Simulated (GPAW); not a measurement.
# K2S: what the settings do to the optical spectrum

Settings are changed, step by step, from a base run on K2S.

Main program and level: GPAW 26.7.0; DFT, LDA, plane-wave PAW (GPAW data sets), scalar-relativistic, RPA, optical limit.

Report form: the programs' logs are mostly left out.

**1. The starting structure**

Symmetry: Fm-3m, No. 225, cubic system. Conventional cell: a = 7.391 Å, b = 7.391 Å, c = 7.391 Å, α = 90.00°, β = 90.00°, γ = 90.00°. Nearest to K lie 4 S at 3.20 Å. Nearest to S lie 8 K at 3.20 Å. Farther neighbours and most contacts between anions are not listed.

Coordinates:

```
K S
1.0
     0.00000    3.69550    3.69550
     3.69550    0.00000    3.69550
     3.69550    3.69550    0.00000
K S
2 1
Direct
  0.75000 0.75000 0.75000
  0.25000 0.25000 0.25000
  0.00000 0.00000 0.00000
```

**2. Ground state**

The self-consistent density comes first; it also tells whether there is a gap, which decides the occupations and the need for a Drude term.

This step: DFT, LDA, plane-wave PAW (GPAW data sets), scalar-relativistic, ground state (GPAW 26.7.0).

gs.py reads:

```python
from ase import Atoms
from ase.dft.bandgap import bandgap
from gpaw import GPAW, PW, FermiDirac

atoms = Atoms(['K', 'K', 'S'],
              cell=[[0.000000000000, 3.695500000000, 3.695500000000],
                    [3.695500000000, 0.000000000000, 3.695500000000],
                    [3.695500000000, 3.695500000000, 0.000000000000]],
              scaled_positions=[[0.750000000000, 0.750000000000, 0.750000000000],
                                [0.250000000000, 0.250000000000, 0.250000000000],
                                [0.000000000000, 0.000000000000, 0.000000000000]],
              pbc=[True, True, True])
atoms.calc = GPAW(mode=PW(500), xc='LDA', kpts={'size': (5, 5, 5), 'gamma': True},
                  occupations=FermiDirac(0.05), maxiter=150, txt='gs.txt')
print('energy (eV)', atoms.get_potential_energy())
print('Fermi level (eV)', atoms.calc.get_fermi_level())
print('valence electrons', atoms.calc.get_number_of_electrons())
print('gap (eV)', bandgap(atoms.calc, output=None)[0])
print('direct gap (eV)', bandgap(atoms.calc, direct=True, output=None)[0])
atoms.calc.write('gs.gpw')
```

Run with:

```console
$ OMP_NUM_THREADS=1 python gs.py
```

It took 7.6 s on 1 thread of Arm Neoverse V1, shared host; peak memory 0.15 GiB.

Read-outs, printed or worked out from the files:

- energy: -10.77 eV
- Fermi energy: 2.268 eV
- gap on the k-mesh: 2.133 eV
- direct gap on the mesh: 2.331 eV
- electrons: 24

There is a gap, 2.13 eV on this mesh (points off the mesh can give less), so no carriers' term is needed.

**3. Bands for the response**

At the fixed density, many empty bands are solved on the mesh of the response, since the spectrum sums over them.

This step: DFT, LDA, plane-wave PAW (GPAW data sets), scalar-relativistic, bands at fixed density (GPAW 26.7.0).

nscf.py reads:

```python
from ase.dft.bandgap import bandgap
from gpaw import GPAW, FermiDirac

calc = GPAW('gs.gpw').fixed_density(kpts={'size': (16, 16, 16), 'gamma': True}, nbands=66, convergence={'bands': 60},
                                    occupations=FermiDirac(0.001), txt='nscf.txt')
print('gap (eV)', bandgap(calc, output=None)[0])
print('direct gap (eV)', bandgap(calc, direct=True, output=None)[0])
print('top band over the Fermi level (eV)', min(calc.get_eigenvalues(kpt=k)[59] for k in range(len(calc.get_ibz_k_points()))) - calc.get_fermi_level())
calc.write('full.gpw', mode='all')
```

Run with:

```console
$ OMP_NUM_THREADS=1 python nscf.py
```

The job ended after 11 min (1 thread; peak memory 0.63 GiB).

Read-outs, printed or worked out from the files:

```
gap on the k-mesh : 2.123 eV
```

**4. Dielectric function, RPA**

Local fields let the induced charge screen the field inside the cell, which as a rule lowers ε, most along directions where the density is uneven.

This step: DFT, LDA, plane-wave PAW (GPAW data sets), scalar-relativistic, RPA, optical limit (GPAW 26.7.0).

df.py reads:

```python
from gpaw.response.df import DielectricFunction

df = DielectricFunction('full.gpw', frequencies={'type': 'nonlinear', 'domega0': 0.03, 'omega2': 8},
                        ecut=50,
                        eta=0.15,
                        nbands=60,
                        txt='df.txt')
for direction in ['x']:
    df.get_dielectric_function(xc='RPA', direction=direction, filename=f'df_{direction}.csv')
```

Run with:

```console
$ OMP_NUM_THREADS=1 python df.py
```

It took 85 s on 1 thread; peak memory 0.34 GiB.

This step gave:

```
electronic dielectric constant ε∞, mean over x, y and z (by symmetry where fewer were run) : 3.015
main peak of Im epsilon, first axis                                                        : 5.335 eV
centre of weight of the strongest loss peak in the window                                  : 10.04 eV
```

The Im ε, E ∥ x has structure finer than the step of the table below, so its rows give means over 1 eV, whole bins alone (the curve runs from 0 to 19.9 eV). Peaks (eV: height): 4.2: 2.51, 5.3: 3.02, 8.8: 2.63, 11.9: 0.780, 18.3: 0.772.

Values under the direct gap are tails of Lorentzian lines. Table of Im ε, E ∥ x by photon energy; means over each step:

```csv
photon energy (eV),"Im ε, E ∥ x"
1,0.0289
2,0.187
3,1.07
4,2.08
5,1.79
6,2.48
7,1.49
8,1.73
9,2.06
10,0.725
11,0.397
12,0.700
13,0.559
14,0.599
15,0.714
16,0.613
17,0.381
18,0.705
19,0.564
```

**5. Fewer bands**

Transitions reach only as high as the empty bands summed, and the bands left out also lower the static response.

df.py, as its differences from that of step 4:

```diff
@@ -5,3 +5,3 @@
                         eta=0.15,
-                        nbands=60,
+                        nbands=28,
                         txt='df.txt')
```

Run with:

```console
$ OMP_NUM_THREADS=1 python df.py
```

Wall time 37 s (1 thread); peak memory 0.32 GiB.

Numbers from this step:

* electronic dielectric constant ε∞, mean over x, y and z (by symmetry where fewer were run): 2.976
* main peak of Im epsilon, first axis: 5.331 eV

The runs together. Table of Im ε by photon energy; read off at these points:

```csv
photon energy (eV),base run,fewer bands
0.0,0,0
1.0,0.0273,0.0270
2.0,0.120,0.119
3.0,1.04,1.04
4.0,2.32,2.25
4.2,2.48,2.40
5.0,1.50,1.45
5.3,2.98,2.83
6.0,2.60,2.41
7.0,1.43,1.47
8.0,1.65,1.57
8.8,2.58,2.40
9.0,2.27,2.61
10.0,0.666,0.945
11.0,0.339,0.395
12.0,0.764,-
13.0,0.552,-
14.0,0.594,-
15.0,0.735,-
16.0,0.603,-
17.0,0.309,-
18.0,0.696,-
18.3,0.771,-
19.0,0.505,-
```

ε∞ goes from 3.01 to 2.98 and the main peak stays at 5.33 eV, at about the same cost with the bands' step included (this step alone took 37 s, against 85 s).

**6. ALDA kernel**

The adiabatic LDA kernel adds short-range exchange and correlation to the response; in crystals it binds no excitons.

This step: DFT, LDA, plane-wave PAW (GPAW data sets), scalar-relativistic, linear-response TDDFT with the ALDA kernel, optical limit (GPAW 26.7.0).

df.py reads:

```python
from gpaw.response.df import DielectricFunction

df = DielectricFunction('full.gpw', frequencies={'type': 'nonlinear', 'domega0': 0.03, 'omega2': 8},
                        ecut=50,
                        eta=0.15,
                        nbands=60,
                        txt='df.txt')
for direction in ['x']:
    df.get_dielectric_function(xc='ALDA', direction=direction, filename=f'df_{direction}.csv')
```

Run with:

```console
$ OMP_NUM_THREADS=1 python df.py
```

The job ended after 88 s (1 thread; peak memory 0.78 GiB).

Numbers from this step:

* electronic dielectric constant ε∞, mean over x, y and z (by symmetry where fewer were run): 3.310
* main peak of Im epsilon, first axis: 5.282 eV
* centre of weight of the strongest loss peak in the window: 9.799 eV

The runs together. Table of Im ε by photon energy; read off at these points:

```csv
photon energy (eV),base run,ALDA kernel
0.00,0,0
0.50,0.0121,0.0148
1.00,0.0273,0.0336
1.50,0.0525,0.0649
2.00,0.120,0.150
2.50,0.597,0.750
3.00,1.04,1.35
3.50,1.64,2.22
4.00,2.32,2.82
4.07,2.42,2.85
4.16,2.51,2.72
4.50,1.26,1.19
5.00,1.50,2.10
5.27,2.93,3.69
5.32,3.01,3.66
5.50,2.70,3.10
6.00,2.60,2.97
6.50,2.10,2.05
7.00,1.43,1.60
7.50,1.38,1.79
8.00,1.65,2.13
8.50,2.45,2.74
8.83,2.62,2.26
9.00,2.27,1.64
9.50,1.23,0.900
10.00,0.666,0.514
10.50,0.357,0.336
11.00,0.339,0.361
11.50,0.602,0.665
12.00,0.764,0.804
12.50,0.621,0.671
13.00,0.552,0.676
13.50,0.574,0.709
14.00,0.594,0.614
14.50,0.645,0.703
15.00,0.735,0.734
15.50,0.721,0.668
16.00,0.603,0.525
16.50,0.493,0.493
17.00,0.309,0.327
17.50,0.542,0.713
18.00,0.696,0.864
18.27,0.771,0.926
18.50,0.729,0.833
19.00,0.505,0.587
19.50,0.573,0.668
```

ε∞ goes from 3.01 to 3.31, the main peak goes from 5.33 to 5.28 eV and the centre of weight of the strongest loss peak goes from 10.0 to 9.80 eV, at about the same cost with the bands' step included (this step alone took 88 s, against 85 s).

The most distinct maxima of the Im ε (base run) lie at 4.16, 5.32, 8.83, 11.94 and 18.27 eV, the highest at 5.32 eV. 

**7. Long-range kernel, α = 0.2 with scissors of 1.5 eV**

A model kernel that shifts strength to the edge, as excitons do.

This step: DFT, LDA, plane-wave PAW (GPAW data sets), scalar-relativistic, linear-response TDDFT with the long-range kernel, α = 0.2, optical limit (GPAW 26.7.0).

df.py, as its differences from that of step 6:

```diff
@@ -6,4 +6,5 @@
                         nbands=60,
+                        eshift=1.5,
                         txt='df.txt')
 for direction in ['x']:
-    df.get_dielectric_function(xc='ALDA', direction=direction, filename=f'df_{direction}.csv')
+    df.get_dielectric_function(xc='LR0.2', direction=direction, filename=f'df_{direction}.csv')
```

Run with:

```console
$ OMP_NUM_THREADS=1 python df.py
```

It took 85 s on 1 thread; peak memory 0.34 GiB.

Read-outs, printed or worked out from the files:

- electronic dielectric constant ε∞, mean over x, y and z (by symmetry where fewer were run): 2.695
- main peak of Im epsilon, first axis: 6.823 eV
- centre of weight of the strongest loss peak in the window: 11.60 eV

The runs together. Im ε against photon energy; read off at these points:

```csv
photon energy (eV),base run,"long-range kernel, α = 0.2 with scissors of 1.5 eV"
0.00,0,0
0.50,0.0121,0.00500
1.00,0.0273,0.0105
1.50,0.0525,0.0172
2.00,0.120,0.0261
2.50,0.597,0.0399
3.00,1.04,0.0654
3.50,1.64,0.138
4.00,2.32,0.665
4.16,2.51,0.874
4.50,1.26,1.15
5.00,1.50,1.82
5.32,3.01,2.37
5.50,2.70,2.51
5.66,2.49,2.68
6.00,2.60,1.33
6.50,2.10,1.65
6.82,1.38,3.22
7.00,1.43,2.82
7.50,1.38,2.70
8.00,1.65,2.15
8.50,2.45,1.47
8.83,2.62,1.43
9.00,2.27,1.43
9.50,1.23,1.71
10.00,0.666,2.52
10.50,0.357,2.26
11.00,0.339,1.23
11.50,0.602,0.668
12.00,0.764,0.363
12.50,0.621,0.346
13.00,0.552,0.615
13.50,0.574,0.780
14.00,0.594,0.635
14.50,0.645,0.567
15.00,0.735,0.595
15.50,0.721,0.616
16.00,0.603,0.669
16.50,0.493,0.760
17.00,0.309,0.747
17.50,0.542,0.622
18.00,0.696,0.505
18.27,0.771,0.394
18.50,0.729,0.317
19.00,0.505,0.554
19.50,0.573,0.713
```

ε∞ goes from 3.01 to 2.69, the main peak goes from 5.33 to 6.82 eV and the centre of weight of the strongest loss peak goes from 10.0 to 11.6 eV, at about the same cost with the bands' step included (this step alone took 85 s, against 85 s). Kernel and scissors change together here, so their effects are mixed.

**8. Bootstrap kernel with scissors of 2 eV**

A long-range kernel whose strength is iterated with ε.

This step: DFT, LDA, plane-wave PAW (GPAW data sets), scalar-relativistic, linear-response TDDFT with the bootstrap kernel, optical limit (GPAW 26.7.0).

df.py reads:

```python
from gpaw.response.df import DielectricFunction

df = DielectricFunction('full.gpw', frequencies={'type': 'nonlinear', 'domega0': 0.03, 'omega2': 8},
                        ecut=50,
                        eta=0.15,
                        nbands=60,
                        eshift=2,
                        txt='df.txt')
for direction in ['x']:
    df.get_dielectric_function(xc='Bootstrap', direction=direction, filename=f'df_{direction}.csv')
```

Run with:

```console
$ OMP_NUM_THREADS=1 python df.py
```

Wall time 85 s (1 thread); peak memory 0.34 GiB.

Numbers from this step:

- electronic dielectric constant ε∞, mean over x, y and z (by symmetry where fewer were run): 3.138
- main peak of Im epsilon, first axis: 7.151 eV
- centre of weight of the strongest loss peak in the window: 11.95 eV

The runs together. Table of Im ε by photon energy; read off at these points:

```csv
photon energy (eV),base run,bootstrap kernel with scissors of 2 eV
0.00,0,0
0.50,0.0121,0.00687
1.00,0.0273,0.0144
1.50,0.0525,0.0234
2.00,0.120,0.0353
2.50,0.597,0.0527
3.00,1.04,0.0816
3.50,1.64,0.141
4.00,2.32,0.335
4.16,2.51,0.537
4.50,1.26,1.89
5.00,1.50,2.99
5.32,3.01,3.71
5.50,2.70,4.29
5.71,2.50,4.47
6.00,2.60,3.95
6.50,2.10,1.64
7.00,1.43,3.93
7.15,1.40,5.04
7.50,1.38,3.20
8.00,1.65,2.71
8.50,2.45,1.84
8.83,2.62,1.38
9.00,2.27,1.51
9.50,1.23,1.58
10.00,0.666,2.00
10.50,0.357,2.40
11.00,0.339,1.48
11.50,0.602,0.862
12.00,0.764,0.510
12.50,0.621,0.314
13.00,0.552,0.351
13.50,0.574,0.651
14.00,0.594,0.777
14.50,0.645,0.626
15.00,0.735,0.596
15.50,0.721,0.655
16.00,0.603,0.633
16.50,0.493,0.716
17.00,0.309,0.753
17.50,0.542,0.708
18.00,0.696,0.551
18.27,0.771,0.514
18.50,0.729,0.474
19.00,0.505,0.317
19.50,0.573,0.627
```

ε∞ goes from 3.01 to 3.14, the main peak goes from 5.33 to 7.15 eV and the centre of weight of the strongest loss peak goes from 10.0 to 11.9 eV, at about the same cost with the bands' step included (this step alone took 85 s, against 85 s). Kernel and scissors change together here, so their effects are mixed.

**9. The ladder**

Times include the step that made the bands; memory is that of the last step alone.

Times are for 1 thread of Arm Neoverse V1, shared host. The series side by side:

```csv
no.,run,"electronic dielectric constant ε∞, mean over x, y and z (by symmetry where fewer were run)","main peak of Im epsilon, first axis (eV)",time,memory (GiB)
1,"dielectric function, RPA",3.015,5.335,12 min,0.34
2,fewer bands,2.976,5.331,12 min,0.32
3,ALDA kernel,3.310,5.282,13 min,0.78
4,"long-range kernel, α = 0.2 with scissors of 1.5 eV",2.695,6.823,12 min,0.34
5,bootstrap kernel with scissors of 2 eV,3.138,7.151,12 min,0.34
```

**10. Results**

```
electronic dielectric constant ε∞, mean over x, y and z (by symmetry where fewer were run) (RPA) : 3.01
main peak of Im epsilon, first axis                                                              : 5.33 eV
centre of weight of the strongest loss peak in the window, first axis                            : 10.0 eV
```

ε∞ moves most in “long-range kernel, α = 0.2 with scissors of 1.5 eV” (-11 %), “ALDA kernel” (+10 %) and “bootstrap kernel with scissors of 2 eV” (+4 %). On the mesh the gap is 2.12 eV and the least direct gap 2.33 eV, so on this mesh the band edges lie at different points. Across the runs of step 9 the electronic dielectric constant ε∞, mean over x, y and z (by symmetry where fewer were run) runs from 2.69 (long-range kernel, α = 0.2 with scissors of 1.5 eV) to 3.31 (ALDA kernel). In the base spectrum excitons and phonon-assisted transitions are missing; LDA gaps are as a rule too small, which pulls the onset down and ε∞ up. Long-range and bootstrap kernels model the attraction of electron and hole only roughly. The sum runs over mesh points, so small or evenly spaced maxima can still be ripples of the mesh.

[Machine, clock and banner lines and Python warnings are left out of the logs.]

[Logs are printed without paths, hosts, clocks, repeated set-up lines and the standing remarks that a program may print on its own settings, such as how far it seeks lower states.]

[Hosts, paths, dates, database ids (printed as entryN), source tags and the programs' standing remarks are cut or masked in the printed files.]
